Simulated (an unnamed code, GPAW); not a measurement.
# YF (model structure): convergence and level of theory in optics, part 2 of 2

How far do the settings move the optical read-outs of YF (model structure)? The structure is a model built here, which may or may not match a known phase. It was built so: All Cl replaced by F and La replaced by Y in the R-3m structure of LaCl. The cell is first relaxed with the unnamed code.

GPAW 26.7.0; DFT, revPBE, plane-wave PAW (GPAW data sets), scalar-relativistic, RPA, optical limit.

So far. Step 3 (Ground state): There are states at the Fermi level within the smearing, so the occupations stay smeared and the carriers get a Drude term. Step 6 (Carrier damping, 0.01 eV): The centre of weight of the strongest loss peak stays at 12.9 eV.

## (7) ALDA kernel

ALDA on top of RPA lets exchange and correlation respond too.

This step: DFT, revPBE, plane-wave PAW (GPAW data sets), scalar-relativistic, linear-response TDDFT with the ALDA kernel, optical limit (GPAW 26.7.0).

File df.py:

```python
from gpaw.response.df import DielectricFunction

df = DielectricFunction('full.gpw', frequencies={'type': 'nonlinear', 'domega0': 0.03, 'omega2': 8},
                        ecut=80,
                        eta=0.1,
                        nbands=42,
                        rate=0.2,
                        txt='df.txt')
for direction in ['x']:
    df.get_dielectric_function(xc='ALDA', direction=direction, filename=f'df_{direction}.csv')
```

On the command line:

```
$ OMP_NUM_THREADS=1 python df.py
```

Numbers of over 12 decimals in the logs are rounded to 6 here.

What it wrote:

```text
Using integrator: PointIntegrator
NonLinearFrequencyDescriptor(from 0.000 to 62.602 eV, 493 points)
Nonperiodic BCs:  [False False False]
Using integrator: PointIntegrator
NonLinearFrequencyDescriptor(from 0.000 to 62.602 eV, 493 points)
Nonperiodic BCs:  [False False False]
Using integrator: PointIntegrator

Calculating chi0 body with:
    Ground state adapter containing:
    Number of spins: 1
    Number of kpoints: 1000
    Number of irreducible kpoints: 282
    Number of completely occupied states: 16
    Number of partially occupied states: 19

[...]
Integral kind: spectral function wings

Calculating drude chi0 with:
    Number of frequency points:493
    Plasma frequency decay rate: 0.2 eV

    Ground state adapter containing:
    Number of spins: 1
    Number of kpoints: 1000
    Number of irreducible kpoints: 282
    Number of completely occupied states: 16
    Number of partially occupied states: 19

Symmetries of q_c:
    Direct symmetries (Uq -> q): 4
    Indirect symmetries (TUq -> q): 0
In total 4 allowed symmetries.

282 groups of equivalent kpoints. 71.8% reduction.

Integral kind: intraband
Plasma frequency:
[[2.77-0.j 0.  +0.j 0.  +0.j]
 [0.  +0.j 2.77-0.j 0.  -0.j]
 [0.  +0.j 0.  -0.j 1.68+0.j]]
```

Read-outs, printed or worked out from the files:

```
centre of weight of the strongest loss peak in the window : 12.78 eV
```

The Im ε has structure finer than the step of the table below, so its rows give means over 0.5 eV, whole bins alone (the curve runs from 0.619 to 19.1 eV). Peaks (eV: height): base run 2.17: 6.78, 7.10: 4.04; ALDA kernel 2.13: 7.66, 5.92: 3.38, 7.04: 3.79.

The runs together. Im ε against photon energy; means over each step:

```
photon energy (eV)  base run  ALDA kernel
               1.0      4.33         4.39
               1.5      4.21         4.65
               2.0      6.13         6.94
               2.5      6.02         6.42
               3.0      5.44         5.77
               3.5      3.46         3.56
               4.0      3.08         3.35
               4.5      3.22         3.44
               5.0      2.81         2.99
               5.5      2.36         2.54
               6.0      2.73         2.88
               6.5      2.59         2.60
               7.0      3.52         3.27
               7.5      2.13         1.75
               8.0      1.57         1.43
               8.5      1.49         1.45
               9.0      1.27         1.34
               9.5      1.47         1.65
              10.0      1.65         1.76
              10.5      1.65         1.74
              11.0      1.52         1.45
              11.5      1.21         1.19
              12.0     0.920        0.883
              12.5     0.779        0.734
              13.0     0.518        0.488
              13.5     0.497        0.482
              14.0     0.441        0.424
              14.5     0.457        0.453
              15.0     0.429        0.426
              15.5     0.391        0.391
              16.0     0.355        0.354
              16.5     0.349        0.355
              17.0     0.345        0.360
              17.5     0.358        0.373
              18.0     0.349        0.365
              18.5     0.379        0.401
```

The centre of weight of the strongest loss peak goes from 12.9 to 12.8 eV.

## (8) Coarser mesh, 6×6×6

The spectrum is a sum over the zone, so the mesh is the first thing to converge.

This step: DFT, revPBE, plane-wave PAW (GPAW data sets), scalar-relativistic, bands at fixed density (GPAW 26.7.0).

File nscf.py:

```python
from ase.dft.bandgap import bandgap
from gpaw import GPAW, FermiDirac

calc = GPAW('gs.gpw').fixed_density(kpts={'size': (6, 6, 6), 'gamma': True}, nbands=48, convergence={'bands': 42},
                                    occupations=FermiDirac(0.05), txt='nscf.txt')
print('gap (eV)', bandgap(calc, output=None)[0])
print('direct gap (eV)', bandgap(calc, direct=True, output=None)[0])
calc.write('full.gpw', mode='all')
```

On the command line:

```
$ OMP_NUM_THREADS=1 python nscf.py
```

What it wrote:

```text
Diagonalizing LCAO Hamiltonian
Converting LCAO to pw mode
convergence criteria:
- Maximum integral of absolute [eigenst]ate change: 4e-08 eV^2 / valence electron
maximum number of iterations: 150

SCF iterations
|iter     |      energy | eigst |  dens |
|iter:   1||             | +2.68 |       |
|iter:   2||             | +1.59 |       |
|iter:   3||             | +0.68 |       |
[...]
|iter:  11||             | -6.62 |       |
|iter:  12||             | -7.35 |       |
|iter:  13||             | -7.91c|       |
SCF steps: 13
  __  _  _
 | _ |_)|_||  |
 |__||  | ||/\| - 26.7.0

Versions:
  Python: 3.12.14
  ASE:    3.29.0
  Numpy:  2.5.5
  Scipy:  1.18.1
  Libxc:  7.0.0

Input parameters:
  mode=PW(ecut=400.0),
  convergence={'bands': 42},
  gpts=array([32, 32, 32]),
  kpts=MonkhorstPack(size=(6, 6, 6), gamma=True),
  maxiter=150,
  nbands=48,
  occupations=Occupations(name='fermi-dirac', width=0.05, fixmagmom=False),
  parallel={},
  xc=XC(name='revPBE')

--- standard output ---
gap (eV) 0.0
direct gap (eV) 0.0
```

## (9) Dielectric function on the coarser mesh, 6×6×6

A change of the response mesh tests the sum over the zone.

This step: DFT, revPBE, plane-wave PAW (GPAW data sets), scalar-relativistic, RPA, optical limit (GPAW 26.7.0).

Edit df.py of step 7 so:

```diff
@@ -9,2 +9,2 @@
 for direction in ['x']:
-    df.get_dielectric_function(xc='ALDA', direction=direction, filename=f'df_{direction}.csv')
+    df.get_dielectric_function(xc='RPA', direction=direction, filename=f'df_{direction}.csv')
```

On the command line:

```
$ OMP_NUM_THREADS=1 python df.py
```

What it wrote:

```text
Using integrator: PointIntegrator
NonLinearFrequencyDescriptor(from 0.000 to 62.602 eV, 493 points)
Nonperiodic BCs:  [False False False]
Using integrator: PointIntegrator
NonLinearFrequencyDescriptor(from 0.000 to 62.602 eV, 493 points)
Nonperiodic BCs:  [False False False]
Using integrator: PointIntegrator

Calculating chi0 body with:
    Ground state adapter containing:
    Number of spins: 1
    Number of kpoints: 216
    Number of irreducible kpoints: 68
    Number of completely occupied states: 16
    Number of partially occupied states: 19

[...]
Integral kind: spectral function wings

Calculating drude chi0 with:
    Number of frequency points:493
    Plasma frequency decay rate: 0.2 eV

    Ground state adapter containing:
    Number of spins: 1
    Number of kpoints: 216
    Number of irreducible kpoints: 68
    Number of completely occupied states: 16
    Number of partially occupied states: 19

Symmetries of q_c:
    Direct symmetries (Uq -> q): 4
    Indirect symmetries (TUq -> q): 0
In total 4 allowed symmetries.

68 groups of equivalent kpoints. 68.518519% reduction.

Integral kind: intraband
Plasma frequency:
[[2.51+0.j 0.  -0.j 0.  -0.j]
 [0.  -0.j 2.51-0.j 0.  +0.j]
 [0.  -0.j 0.  +0.j 1.67+0.j]]
```

This step gave:

```
centre of weight of the strongest loss peak in the window : 12.96 eV
```

The sum runs over mesh points 0.32 Å⁻¹ apart with no interpolation, so peaks are partly noise of the mesh, and the Drude plasma energy, a sum over the Fermi surface, isn't converged.

The Im ε has structure finer than the step of the table below, so its rows give means over 0.5 eV, whole bins alone (the curve runs from 0.619 to 19.1 eV). Peaks (eV: height): base run 2.17: 6.78, 7.10: 4.04; dielectric function on the coarser mesh, 6×6×6 1.88: 7.26, 2.32: 8.13, 2.90: 6.68, 4.65: 3.46, 5.92: 3.55, 7.04: 5.12.

The runs together. The Im ε by photon energy; means over each step:

```
photon energy (eV)  base run  dielectric function on the coarser mesh, 6×6×6
               1.0      4.33                                            3.76
               1.5      4.21                                            3.60
               2.0      6.13                                            6.69
               2.5      6.02                                            5.85
               3.0      5.44                                            5.64
               3.5      3.46                                            3.81
               4.0      3.08                                            2.73
               4.5      3.22                                            3.22
               5.0      2.81                                            2.74
               5.5      2.36                                            2.41
               6.0      2.73                                            3.01
               6.5      2.59                                            2.09
               7.0      3.52                                            4.19
               7.5      2.13                                            1.63
               8.0      1.57                                            1.68
               8.5      1.49                                            1.44
               9.0      1.27                                            1.36
               9.5      1.47                                            1.40
              10.0      1.65                                            1.71
              10.5      1.65                                            1.65
              11.0      1.52                                            1.44
              11.5      1.21                                            1.27
              12.0     0.920                                           0.945
              12.5     0.779                                           0.739
              13.0     0.518                                           0.506
              13.5     0.497                                           0.561
              14.0     0.441                                           0.371
              14.5     0.457                                           0.508
              15.0     0.429                                           0.419
              15.5     0.391                                           0.347
              16.0     0.355                                           0.425
              16.5     0.349                                           0.317
              17.0     0.345                                           0.343
              17.5     0.358                                           0.337
              18.0     0.349                                           0.371
              18.5     0.379                                           0.401
```

The centre of weight of the strongest loss peak goes from 12.9 to 13.0 eV.

## (10) Result

Results by setting:

```
no.                                             run  centre of weight of the strongest loss peak in the window (eV)
  1                        dielectric function, RPA                                                           12.88
  2                        carrier damping, 0.01 eV                                                           12.87
  3                                     ALDA kernel                                                           12.78
  4  dielectric function on the coarser mesh, 6×6×6                                                           12.96
```

## (11) Results

| Item | Value |
| --- | --- |
| centre of weight of the strongest loss peak in the window, first axis | 12.9 eV |

What this shows: The centre of weight of the loss peak changes by under 1 % in “ALDA kernel”, “dielectric function on the coarser mesh, 6×6×6” and “carrier damping, 0.01 eV”. The carriers' damping of 0.2 eV is typed, not computed; it shapes the response at the lowest energies. The curves end at 19 eV, about where the summed bands run out. The cell grew by 10 % in the relaxation, which can come from the guessed start or, where layers or molecules are weakly bound, from the missing dispersion term; a larger cell lowers ε. In this version of GPAW the matrix elements of the optical limit are incomplete, which can lower ε − 1 by up to a tenth where first-row anions or d states rule, and shift it by more in d metals. GPAW's carrier term has the form −ωp²/(ω + i·rate)², which damps like twice the rate and fails at low energy, so the curves leave the lowest energies out. In the base run the sum runs over mesh points 0.19 Å⁻¹ apart with no interpolation, so peaks are partly noise of the mesh, and the Drude plasma energy, a sum over the Fermi surface, isn't converged.

[Machine, clock and banner lines and Python warnings are left out of the logs.]

[Logs are printed without paths, hosts, clocks, repeated set-up lines and the standing remarks that a program may print on its own settings, such as how far it seeks lower states.]

[Hosts, paths, dates, database ids (printed as entryN), source tags and the programs' standing remarks are cut or masked in the printed files.]
